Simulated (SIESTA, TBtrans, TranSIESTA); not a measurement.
**Green-function transport: 1,7-heptanediamine between two Au chains**

The experiment to be met: break-junction conductances of alkanediamines with 2 to 8 carbon atoms on gold decay with β = 0.91 ± 0.03 per methylene group (Single-molecule circuits with well-defined molecular conductance (2006), arXiv cond-mat/0603281). Wanted: T(E) and the current-voltage curve of 1,7-heptanediamine between two Au chains. The current runs along the third cell vector; the first and last atoms are layers of the leads.

Calculated with SIESTA 5.4.2, TranSIESTA 5.4.2 and TBtrans 5.4.2; PBE, numerical atomic orbitals (DZP), PseudoDojo norm-conserving files converted to PSML; Green functions with half-infinite leads, in the first sound run; inputs show where later runs differ.

This is a report of a sequence of runs, with most program output left out.

## 1. Set-up

The cell holds 37 atoms: 10 Au, 18 H, 2 N and 7 C. Cell: a = 10.609 Å, b = 10.902 Å, c = 36.694 Å, α = 90.0°, β = 90.0°, γ = 90.0°. Regions: left electrode layer, 3 atoms (3 Au); scattering region, 31 atoms (4 Au, 18 H, 2 N and 7 C); right electrode layer, 3 atoms (3 Au). Vacuum lies along a and b. The structure's axis is c.

Structure file:

```xyz
37
Lattice="10.6092 0.0000 0.0000 0.0000 10.9015 0.0000 0.0000 0.0000 36.6944" Properties=species:S:1:pos:R:3
Au    5.3046    5.4508    1.3000
Au    5.3046    5.4508    3.9000
Au    5.3046    5.4508    6.5000
Au    5.3046    5.4508    9.1000
Au    5.3046    5.4508   11.7000
H     6.2970    4.2487   12.5397
H     4.9914    3.7117   13.3567
N     5.7291    4.4149   13.3694
H     7.0122    3.2500   14.5445
H     7.3572    4.9855   14.5479
C     6.5514    4.2438   14.5611
C     5.7027    4.4121   15.8202
H     5.2348    5.4047   15.8225
H     4.8916    3.6729   15.8240
H     7.3592    4.9841   17.0841
C     6.5490    4.2448   17.0841
H     7.0166    3.2526   17.0842
H     4.8925    3.6731   18.3472
C     5.7027    4.4124   18.3472
H     5.2353    5.4046   18.3472
H     7.0166    3.2526   19.6102
C     6.5490    4.2448   19.6103
H     7.3592    4.9841   19.6103
H     4.8916    3.6729   20.8704
H     5.2348    5.4047   20.8719
C     5.7027    4.4121   20.8742
C     6.5514    4.2438   22.1333
H     7.3572    4.9855   22.1465
H     7.0121    3.2500   22.1499
N     5.7291    4.4149   23.3250
H     4.9914    3.7117   23.3378
H     6.2970    4.2487   24.1547
Au    5.3046    5.4508   24.9944
Au    5.3046    5.4508   27.5944
Au    5.3046    5.4508   30.1944
Au    5.3046    5.4508   32.7944
Au    5.3046    5.4508   35.3944
```

## 2. The electrode

The half-infinite leads enter through self-energies, which come from the Hamiltonian of one bulk principal layer. This run also gives the lead's Fermi level, to which the junction is matched.

Contents of ELEC.fdf:

```
SystemLabel ELEC
NumberOfAtoms 3
NumberOfSpecies 4
%block ChemicalSpeciesLabel
  1 79 Au
  2 1 H
  3 7 N
  4 6 C
%endblock ChemicalSpeciesLabel
LatticeConstant 1.0 Ang
%block LatticeVectors
  10.609207 0.000000 0.000000
  0.000000 10.901549 0.000000
  0.000000 0.000000 7.800000
%endblock LatticeVectors
AtomicCoordinatesFormat Ang
%block AtomicCoordinatesAndAtomicSpecies
  5.304603 5.450774 1.300000 1
  5.304603 5.450774 3.900000 1
  5.304603 5.450774 6.500000 1
%endblock AtomicCoordinatesAndAtomicSpecies
XC.Functional GGA
XC.Authors PBE
PAO.BasisSize DZP
PAO.EnergyShift 0.01 Ry
PAO.SplitNorm 0.15
Mesh.Cutoff 300 Ry
ElectronicTemperature 300 K
Spin non-polarized
MaxSCFIterations 200
SCF.MustConverge true
SCF.DM.Tolerance 0.0001
SCF.H.Tolerance 0.001 eV
SCF.Mixer.Method Pulay
SCF.Mixer.Weight 0.1
SCF.Mixer.History 10
WriteMullikenPop 1
%block kgrid.MonkhorstPack
  1 0 0 0.0
  0 1 0 0.0
  0 0 40 0.0
%endblock kgrid.MonkhorstPack
Diag.ParallelOverK true
TS.HS.Save true
TS.DE.Save true
```

On the command line:

```bash
$ OMP_NUM_THREADS=1 mpirun -n 4 siesta ELEC.fdf > main.lead.out
```

The job ended after 7.9 s (4 MPI ranks of Arm Neoverse N1, shared host; peak memory 0.83 GiB).

Numbers from this step:

```
free energy                                    : -12086.7064 eV
Fermi energy                                   : -5.283 eV
orbitals                                       : 57
largest coupling past the next principal layer : 0 eV
```

SIESTA lists orbital radii in bohr. The longest on the lead's atoms, 6.13 bohr, is 3.24 Å, so two such orbitals overlap up to 6.49 Å; the nearest atoms of layers two apart are 10.40 Å apart. The projectors of the pseudopotentials let the Hamiltonian reach a little farther than the overlap.

The open system couples each principal layer to its neighbours alone. The stored Hamiltonian has no element past the next layer.

## 3. Self-consistent junction, 0 V

This step: PBE, numerical atomic orbitals (DZP), PseudoDojo norm-conserving files converted to PSML; open system by non-equilibrium Green functions (TranSIESTA 5.4.2).

The scattering region is made self-consistent with the leads attached; the density comes from a contour in the complex plane, and the charge is free to flow in or out.

Contents of DEV.fdf:

```
SystemLabel DEV
NumberOfAtoms 37
NumberOfSpecies 4
%block ChemicalSpeciesLabel
  1 79 Au
  2 1 H
  3 7 N
  4 6 C
%endblock ChemicalSpeciesLabel
LatticeConstant 1.0 Ang
%block LatticeVectors
  10.609207 0.000000 0.000000
  0.000000 10.901549 0.000000
  0.000000 0.000000 36.694415
%endblock LatticeVectors
AtomicCoordinatesFormat Ang
%block AtomicCoordinatesAndAtomicSpecies
  5.304603 5.450774 1.300000 1
  5.304603 5.450774 3.900000 1
  5.304603 5.450774 6.500000 1
  5.304603 5.450774 9.100000 1
  5.304603 5.450774 11.700000 1
  6.297013 4.248689 12.539692 2
  4.991410 3.711702 13.356658 2
  5.729062 4.414882 13.369390 3
  7.012154 3.250004 14.544499 2
  7.357228 4.985526 14.547891 2
  6.551450 4.243836 14.561093 4
  5.702728 4.412083 15.820213 4
  5.234779 5.404705 15.822530 2
  4.891596 3.672938 15.824030 2
  7.359207 4.984150 17.084077 2
  6.549040 4.244782 17.084078 4
  7.016552 3.252577 17.084200 2
  4.892454 3.673131 18.347207 2
  5.702703 4.412372 18.347208 4
  5.235272 5.404585 18.347208 2
  7.016552 3.252575 19.610214 2
  6.549038 4.244781 19.610337 4
  7.359205 4.984149 19.610341 2
  4.891596 3.672930 20.870384 2
  5.234773 5.404698 20.871885 2
  5.702725 4.412078 20.874202 4
  6.551446 4.243832 22.133323 4
  7.357225 4.985522 22.146523 2
  7.012150 3.250000 22.149919 2
  5.729059 4.414881 23.325025 3
  4.991403 3.711704 23.337756 2
  6.297008 4.248685 24.154724 2
  5.304603 5.450774 24.994415 1
  5.304603 5.450774 27.594415 1
  5.304603 5.450774 30.194415 1
  5.304603 5.450774 32.794415 1
  5.304603 5.450774 35.394415 1
%endblock AtomicCoordinatesAndAtomicSpecies
XC.Functional GGA
XC.Authors PBE
PAO.BasisSize DZP
PAO.EnergyShift 0.01 Ry
PAO.SplitNorm 0.15
Mesh.Cutoff 300 Ry
ElectronicTemperature 300 K
Spin non-polarized
MaxSCFIterations 200
SCF.MustConverge true
SCF.DM.Tolerance 0.002
SCF.H.Tolerance 0.03 eV
TS.SCF.DM.Tolerance 0.0001
TS.SCF.H.Tolerance 2.205e-04 Ry
SCF.Mixer.Method Pulay
SCF.Mixer.Weight 0.1
SCF.Mixer.History 10
WriteMullikenPop 1
%block kgrid.MonkhorstPack
  1 0 0 0.0
  0 1 0 0.0
  0 0 5 0.0
%endblock kgrid.MonkhorstPack
%block TS.Elecs
  Left
  Right
%endblock TS.Elecs
%block TS.Elec.Left
  HS ELEC.TSHS
  DM-init bulk
  chemical-potential Left
  semi-inf-direction -A3
  electrode-position 1
  bulk true
  Eta 0.0001 eV
  Out-of-core true
  tbt.Out-of-core false
%endblock TS.Elec.Left
%block TS.Elec.Right
  HS ELEC.TSHS
  DM-init bulk
  chemical-potential Right
  semi-inf-direction +A3
  electrode-position end -1
  bulk true
  Eta 0.0001 eV
  Out-of-core true
  tbt.Out-of-core false
%endblock TS.Elec.Right
%block TS.ChemPots
  Left
  Right
%endblock TS.ChemPots
%block TS.ChemPot.Left
  mu V/2
  contour.eq
    begin
      C-Left
      T-Left
    end
%endblock TS.ChemPot.Left
%block TS.Contour.C-Left
  part circle
  from -130.0 eV + V/2 to -10 kT + V/2
  points 40
  method g-legendre
%endblock TS.Contour.C-Left
%block TS.Contour.T-Left
  part tail
  from prev to inf
  points 10
  method g-fermi
%endblock TS.Contour.T-Left
%block TS.ChemPot.Right
  mu -V/2
  contour.eq
    begin
      C-Right
      T-Right
    end
%endblock TS.ChemPot.Right
%block TS.Contour.C-Right
  part circle
  from -130.0 eV - V/2 to -10 kT - V/2
  points 40
  method g-legendre
%endblock TS.Contour.C-Right
%block TS.Contour.T-Right
  part tail
  from prev to inf
  points 10
  method g-fermi
%endblock TS.Contour.T-Right
TS.Elecs.Neglect.Principal true
TS.Contours.Eq.Pole 2.5 eV
%block TS.Contours.nEq
  neq
%endblock TS.Contours.nEq
%block TS.Contour.nEq.neq
  part line
  from -|V|/2 - 5 kT to |V|/2 + 5 kT
  delta 0.02 eV
  method mid-rule
%endblock TS.Contour.nEq.neq
SaveElectrostaticPotential true
DM.UseSaveDM true
SolutionMethod transiesta
TS.Voltage 0 eV
TS.SCF.dQ.Converge false
TS.Contours.nEq.Eta 0.005 eV
```

On the command line:

```bash
$ OMP_NUM_THREADS=1 mpirun -n 4 siesta DEV.fdf > main.scf0.out
```

Wall time 62 s (4 MPI ranks); peak memory 1.5 GiB.

Numbers from this step:

```yaml
orbitals: 397
excess_charge_of_the_open_region: -0.196 e
```

The open region is not held to a fixed charge; it ends 0.20 electron under neutrality, which is much: levels can be shifted. The largest force on an atom between the electrode layers and over 3 Å from them is 4.4 eV/Å, so this geometry lies far from its minimum at this level.

## 4. Transmission at zero bias

This step: PBE, numerical atomic orbitals (DZP), PseudoDojo norm-conserving files converted to PSML; open system by non-equilibrium Green functions (TBtrans 5.4.2).

T(E) comes from the Green function of the saved Hamiltonian with both leads attached, energy by energy.

Contents of TBT.fdf:

```
TS.Voltage 0 eV
%block TBT.k
  1 0 0 0.0
  0 1 0 0.0
  0 0 1 0.0
%endblock TBT.k
%block TBT.Contour.line
  from -2.0125 eV to 2.0125 eV
  delta 0.025 eV
  method mid-rule
%endblock TBT.Contour.line
TBT.T.Bulk true
TBT.DOS.Gf true
TBT.T.Eig 3
TBT.Elecs.Eta 0.0001 eV
TBT.DOS.A true
TBT.Current.Orb true
%include DEV.fdf
```

On the command line:

```bash
$ OMP_NUM_THREADS=1 mpirun -n 4 tbtrans TBT.fdf > main.tbt0.out
```

Elapsed: 3.3 s, on 4 MPI ranks; peak memory 0.23 GiB.

This step gave:

- transmission at the Fermi level: 7.54e-5
- open channels of the lead: 0.9996
- conductance: 7.67e-5 G₀
- thermopower: 10.05 μV/K

One spin. The transmission by energy, zero at the Fermi level:

energy (eV), log10 transmission and a bar from the least value:
```
   -2.000       -1.9 #############################
   -1.950       -1.8 ##############################
   -1.900       -1.9 #############################
   -1.800       -2.2 ##########################
   -1.700       -2.5 #######################
   -1.600       -2.8 #####################
   -1.500       -3.0 ###################
   -1.400       -3.1 ##################
   -1.300       -3.3 #################
   -1.200       -3.4 ################
   -1.100       -3.4 ###############
   -1.000       -3.6 ##############
   -0.900       -3.6 #############
   -0.800       -3.7 #############
   -0.700       -3.8 ############
   -0.600       -3.8 ############
   -0.500       -3.8 ###########
   -0.400       -3.9 ###########
   -0.300       -4.0 ##########
   -0.200       -4.1 #########
   -0.100       -4.2 ########
    0.000       -4.1 #########
    0.100       -4.2 ########
    0.200       -4.3 ########
    0.300       -4.3 #######
    0.400       -4.4 #######
    0.500       -4.4 ######
    0.600       -4.5 #####
    0.700       -4.6 #####
    0.800       -4.6 ####
    0.900       -4.7 ####
    1.000       -4.7 ####
    1.100       -4.7 ###
    1.200       -4.8 ###
    1.300       -4.8 ##
    1.400       -4.9 ##
    1.500       -4.9 ##
    1.600       -4.9 #
    1.700       -5.0 #
    1.800       -5.0 #
    1.900       -5.1 
    2.000       -5.1
```

Mulliken DOS an atom, one spin over height of the atomic layer and energy from the Fermi level.

log10 of the mean of each cell in states/eV. Values, 12 rows by 15 columns:
```
-1.2 -1.1 -2.5 -2.1 -2.7 -4.1 -3.9 -4.2 -3.9 -4.1 -2.7 -2.1 -2.5 -1.1 -1.2
-1.3 -1.1 -2.4 -2.1 -2.7 -4.1 -3.9 -4.2 -3.9 -4.1 -2.7 -2.1 -2.4 -1.1 -1.3
-1.3 -1.0 -2.4 -2.0 -2.7 -4.0 -3.9 -4.2 -3.9 -4.0 -2.7 -2.0 -2.4 -1.0 -1.3
-1.4 -1.0 -2.3 -2.0 -2.6 -3.9 -3.9 -4.1 -3.9 -3.9 -2.6 -2.0 -2.3 -1.0 -1.4
-1.3 -0.9 -2.3 -1.9 -2.6 -3.8 -3.8 -4.0 -3.8 -3.8 -2.6 -1.9 -2.3 -0.9 -1.3
-0.9 -0.8 -2.3 -1.8 -2.5 -3.7 -3.7 -3.9 -3.7 -3.7 -2.5 -1.8 -2.3 -0.8 -0.9
 0.2 -0.6 -2.3 -1.8 -2.5 -3.5 -3.7 -3.9 -3.7 -3.5 -2.5 -1.8 -2.3 -0.6  0.2
 0.3 -0.5 -2.2 -1.8 -2.5 -3.4 -3.6 -3.8 -3.6 -3.4 -2.5 -1.8 -2.2 -0.5  0.3
 0.7 -0.5 -2.1 -1.7 -2.4 -3.3 -3.5 -3.7 -3.5 -3.3 -2.4 -1.7 -2.1 -0.5  0.7
 0.2 -0.4 -2.0 -1.9 -2.5 -3.2 -3.4 -3.5 -3.4 -3.2 -2.5 -1.9 -2.0 -0.4  0.2
-0.1 -0.3 -1.8 -1.8 -2.6 -2.9 -3.2 -3.3 -3.2 -2.9 -2.6 -1.8 -1.8 -0.3 -0.1
-0.3  0.1 -1.3 -1.0 -1.8 -2.3 -2.7 -2.8 -2.7 -2.3 -1.8 -1.0 -1.3  0.1 -0.3
```
Columns: height of the atomic layer (Å) from 9.1 to 27.6 (not evenly spaced); rows upwards: energy from the Fermi level (eV) from -2 to 2.

One spin. The open channels of the lead by energy, zero at the Fermi level:

energy (eV), open channels of the lead and a bar from the least value:
```
   -2.000       3.00 ############
   -1.900       3.00 ############
   -1.800       3.00 ############
   -1.700       3.00 ############
   -1.600       3.00 ############
   -1.500       3.00 ############
   -1.400       3.00 ############
   -1.300       3.00 ############
   -1.200       3.00 ############
   -1.100       4.99 ########################
   -1.000       5.99 ##############################
   -0.900       5.99 ##############################
   -0.800       5.99 ##############################
   -0.700       4.00 ##################
   -0.600       4.00 ##################
   -0.500       4.00 ##################
   -0.400       4.00 ##################
   -0.300       4.00 ##################
   -0.200       4.00 ##################
   -0.100       3.00 ############
    0.000       1.00 
    0.100       1.00 
    0.200       1.00 
    0.300       1.00 
    0.400       1.00 
    0.500       1.00 
    0.600       1.00 
    0.700       1.00 
    0.800       1.00 
    0.900       1.00 
    1.000       1.00 
    1.100       1.00 
    1.200       1.00 
    1.300       1.00 
    1.400       1.00 
    1.500       1.00 
    1.600       1.00 
    1.700       1.00 
    1.800       1.00 
    1.900       1.00 
    2.000       1.00
```

Eigenchannel transmission, channel 1 against energy, zero at the Fermi level:

```csv
energy (eV),"eigenchannel transmission, channel 1"
-2.000,0.0128
-1.900,0.0129
-1.800,0.00596
-1.700,0.00287
-1.600,0.00162
-1.500,0.00104
-1.400,7.3e-4
-1.300,5.5e-4
-1.200,4.4e-4
-1.100,3.6e-4
-1.000,2.7e-4
-0.900,2.3e-4
-0.800,2.1e-4
-0.700,1.7e-4
-0.600,1.6e-4
-0.500,1.4e-4
-0.400,1.3e-4
-0.300,1.1e-4
-0.200,8.8e-5
-0.100,6.9e-5
0.000,7.5e-5
0.100,6.4e-5
0.200,5.6e-5
0.300,4.8e-5
0.400,4.2e-5
0.500,3.7e-5
0.600,3.2e-5
0.700,2.8e-5
0.800,2.5e-5
0.900,2.2e-5
1.000,2.0e-5
1.100,1.8e-5
1.200,1.6e-5
1.300,1.5e-5
1.400,1.3e-5
1.500,1.2e-5
1.600,1.1e-5
1.700,1.0e-5
1.800,9.6e-6
1.900,8.8e-6
2.000,8.2e-6
```

The conductance is 7.7e-5 G0. By hand: With G0 = 2e²/h = 77.48 µS, G = 7.7e-5 × 77.48 µS = 0.00594 µS, a resistance of 168 MΩ.

## 5. The open system under bias, case first run, bias 0.2 V

This step: PBE, numerical atomic orbitals (DZP), PseudoDojo norm-conserving files converted to PSML; open system by non-equilibrium Green functions (TranSIESTA 5.4.2).

The lower lead's level is set to +0.1 eV and the upper one's to -0.1 eV. The run starts from the density of the voltage before, since a large jump in bias often fails to converge.

DEV.fdf, as its differences from that of step 3:

```diff
@@ -63,3 +63,3 @@
 Spin non-polarized
-MaxSCFIterations 200
+MaxSCFIterations 120
 SCF.MustConverge true
@@ -68,6 +68,6 @@
 TS.SCF.DM.Tolerance 0.0001
-TS.SCF.H.Tolerance 2.205e-04 Ry
+TS.SCF.H.Tolerance 3.675e-04 Ry
 SCF.Mixer.Method Pulay
 SCF.Mixer.Weight 0.1
-SCF.Mixer.History 10
+SCF.Mixer.History 4
 WriteMullikenPop 1
@@ -162,3 +162,3 @@
 SolutionMethod transiesta
-TS.Voltage 0 eV
+TS.Voltage 0.2 eV
 TS.SCF.dQ.Converge false
```

On the command line:

```bash
$ OMP_NUM_THREADS=1 mpirun -n 4 siesta DEV.fdf > main.scf0.2.out
```

Wall time 29 s (4 MPI ranks); peak memory 1.4 GiB.

Electrostatic, mean over the points within 1.5 Å of the atoms' projections. Table of potential energy less that at 0 V, bias 0.2 V by z:

z (Å), potential energy less that at 0 V, bias 0.2 V (eV) and a bar from the least value:
```
        0      0.100 ##############################
        2      0.097 #############################
        4      0.094 #############################
        6      0.091 #############################
        8      0.091 #############################
       10      0.090 ############################
       12      0.076 ##########################
       14      0.054 #######################
       16      0.028 ###################
       18      0.004 ################
       20     -0.020 ############
       22     -0.045 ########
       24     -0.069 #####
       26     -0.086 ##
       28     -0.090 #
       30     -0.091 #
       32     -0.093 #
       34     -0.096 #
       36     -0.099
```

The open region is not held to a fixed charge; it ends 0.20 electron under neutrality, which is much: levels can be shifted.

## 6. Transmission and current under bias, case first run, bias 0.2 V

This step: PBE, numerical atomic orbitals (DZP), PseudoDojo norm-conserving files converted to PSML; open system by non-equilibrium Green functions (TBtrans 5.4.2).

The transmission is formed anew from the Hamiltonian under bias, and the current is its integral weighted by the difference of the leads' Fermi functions.

TBT.fdf, as its differences from that of step 4:

```diff
@@ -1,2 +1,2 @@
-TS.Voltage 0 eV
+TS.Voltage 0.2 eV
 %block TBT.k
```

On the command line:

```bash
$ OMP_NUM_THREADS=1 mpirun -n 4 tbtrans TBT.fdf > main.tbt0.2.out
```

The job ended after 3.3 s (4 MPI ranks; peak memory 0.24 GiB).

Numbers from this step:

```yaml
transmission_at_the_fermi_level: 6.66e-5
current: 1.09e-9 A, both spins
```

One spin; bias 0.2 V. Table of transmission by energy, zero at the mean Fermi level:

energy (eV), log10 transmission and a bar from the least value:
```
   -2.000       -2.1 #############################
   -1.925       -2.0 ##############################
   -1.900       -2.0 ##############################
   -1.800       -2.2 ############################
   -1.700       -2.5 #########################
   -1.600       -2.8 ######################
   -1.500       -3.0 ####################
   -1.400       -3.1 ###################
   -1.300       -3.3 ##################
   -1.200       -3.4 #################
   -1.100       -3.5 ################
   -1.000       -3.5 ###############
   -0.900       -3.6 ##############
   -0.800       -3.7 #############
   -0.700       -3.7 #############
   -0.600       -3.8 ############
   -0.500       -3.8 ############
   -0.400       -3.9 ###########
   -0.300       -4.0 ###########
   -0.200       -4.1 ##########
   -0.100       -4.1 ##########
    0.000       -4.2 #########
    0.100       -4.2 #########
    0.200       -4.3 ########
    0.300       -4.3 #######
    0.400       -4.4 #######
    0.500       -4.4 ######
    0.600       -4.5 ######
    0.700       -4.6 #####
    0.800       -4.6 #####
    0.900       -4.7 ####
    1.000       -4.7 ####
    1.100       -4.7 ###
    1.200       -4.8 ###
    1.300       -4.8 ##
    1.400       -4.9 ##
    1.500       -4.9 ##
    1.600       -4.9 #
    1.700       -5.0 #
    1.800       -5.0 #
    1.900       -5.1 
    2.000       -5.1
```

The current is 1.09 nA for both spins, so I/V is 7.0e-5 G0. TBtrans prints one spin, half of that. By hand: Landauer's sum over the window from -0.1 to 0.1 eV: T at five even points is 8.2e-5, 6.9e-5, 6.7e-5, 7.2e-5, 6.5e-5, Simpson's rule gives a mean of 7.0e-5, and I ≈ 77.48 µS × 7.0e-5 × 0.2 V = 1.09 nA, with sharp Fermi edges.

## 7. Self-consistent junction under bias, case first run, bias 0.4 V

This step: PBE, numerical atomic orbitals (DZP), PseudoDojo norm-conserving files converted to PSML; open system by non-equilibrium Green functions (TranSIESTA 5.4.2).

The bias moves on to 0.4 V from the last converged density.

DEV.fdf, as its differences from that of step 5:

```diff
@@ -162,3 +162,3 @@
 SolutionMethod transiesta
-TS.Voltage 0.2 eV
+TS.Voltage 0.4 eV
 TS.SCF.dQ.Converge false
```

On the command line:

```bash
$ OMP_NUM_THREADS=1 mpirun -n 4 siesta DEV.fdf > main.scf0.4.out
```

The job ended after 30 s (4 MPI ranks; peak memory 1.4 GiB).

Electrostatic, mean over the points within 1.5 Å of the atoms' projections. Potential energy less that at 0 V, bias 0.4 V against z:

z (Å), potential energy less that at 0 V, bias 0.4 V (eV) and a bar from the least value:
```
        0      0.200 ##############################
        2      0.193 #############################
        4      0.187 #############################
        6      0.183 #############################
        8      0.182 #############################
       10      0.179 ############################
       12      0.151 ##########################
       14      0.108 #######################
       16      0.057 ###################
       18      0.008 ################
       20     -0.040 ############
       22     -0.090 ########
       24     -0.138 #####
       26     -0.173 ##
       28     -0.181 #
       30     -0.183 #
       32     -0.186 #
       34     -0.192 #
       36     -0.199
```

The open region is not held to a fixed charge; it ends 0.20 electron under neutrality, which is much: levels can be shifted.

(Part 1 of 3 ends here.)

[Logs are printed without paths, hosts, clocks, repeated set-up lines and the standing remarks that a program may print on its own settings, such as how far it seeks lower states.]

[Hosts, paths, dates, database ids (printed as entryN), source tags and the programs' standing remarks are cut or masked in the printed files.]
